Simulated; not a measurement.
Computed results, one entry a study.

```json
{"subject": "Bands by layer and vacuum level of monolayer HoBrO", "lattice_ang": [[3.7243, 0.0, 0.0], [0.0, 3.7243, 0.0], [0.0, 0.0, 20.5454]], "atoms": [["Br", 0.0, 0.5, 0.6314], ["Ho", 0.5, 0.0, 0.555], ["O", 0.0, 0.0, 0.5], ["O", 0.5, 0.5, 0.5], ["Ho", 0.0, 0.5, 0.445], ["Br", 0.5, 0.0, 0.3686]], "method": "DFT, LDA+U, plane-wave PAW, default files, scalar-relativistic", "program": "unnamed code", "settings_of_one_run": "cutoff 420 eV, 8×8×1 k-mesh, Fermi-Dirac occupations, smearing width 0.02 eV, collinear spin, photon energies (21.2, 60, 1486.7, 2984.3, 5414.7) eV, gaussian fwhm 0.2 eV, lorentzian fwhm at zero 0.1 eV, sample temperature 77 K, light unpolarised, analyser angle 45 deg from the beam (unpolarised) or the polarisation (linear), emission gaussian fwhm 0.3 eV, DOS method Gaussian, spectral half width 0.05 eV, supercell matrix ([1, 0, 0], [0, 1, 0], [0, 0, 1]), primitive lattice ([3.724291, 0.0, 0.0], [0.0, 3.724291, 0.0], [0.0, 0.0, 20.545444]) Å, paw, starting moments 0 4 0 0 4 0 μB", "cost": "4 runs, 12 min in all on 4 threads of Arm Neoverse V2, shared host (the runs of this entry)", "notes": "In doubt: a part-filled 4f shell, where there is one, can sit in one of many states, so energies may not be the lowest and differences between runs may mislead; derivatives with an open 4f shell can jump between states, which bears on forces and vibrations. The run is spin-polarised, with a total moment of 8.00 μB a cell (absolute 8.05). The program’s warnings: given moment on shells, gradients without spin orbit and moment headroom below auto. Band theory can’t give the multiplets or the screened and unscreened peaks that open f shells show in photoemission, so the f part is a rough guide. Spin–orbit coupling is left out, which matters for the heavy atoms here. The affinity uses the Kohn–Sham gap, which is too small, so the true affinity is lower and the true ionisation potential usually higher.", "results": {"ionisation_potential": "7.26 eV", "electron_affinity_kohn_sham": "4.02 eV"}}
```

[Logs are printed without paths, hosts, clocks, repeated set-up lines and the standing remarks that a program may print on its own settings, such as how far it seeks lower states.]

[Hosts, paths, dates, database ids (printed as entryN), source tags and the programs' standing remarks are cut or masked in the printed files.]

[Maps of the electrostatic potential energy from the program leave out the sawtooth potential of an applied field or a dipole correction, so their vacuum need not be flat; work functions include it.]
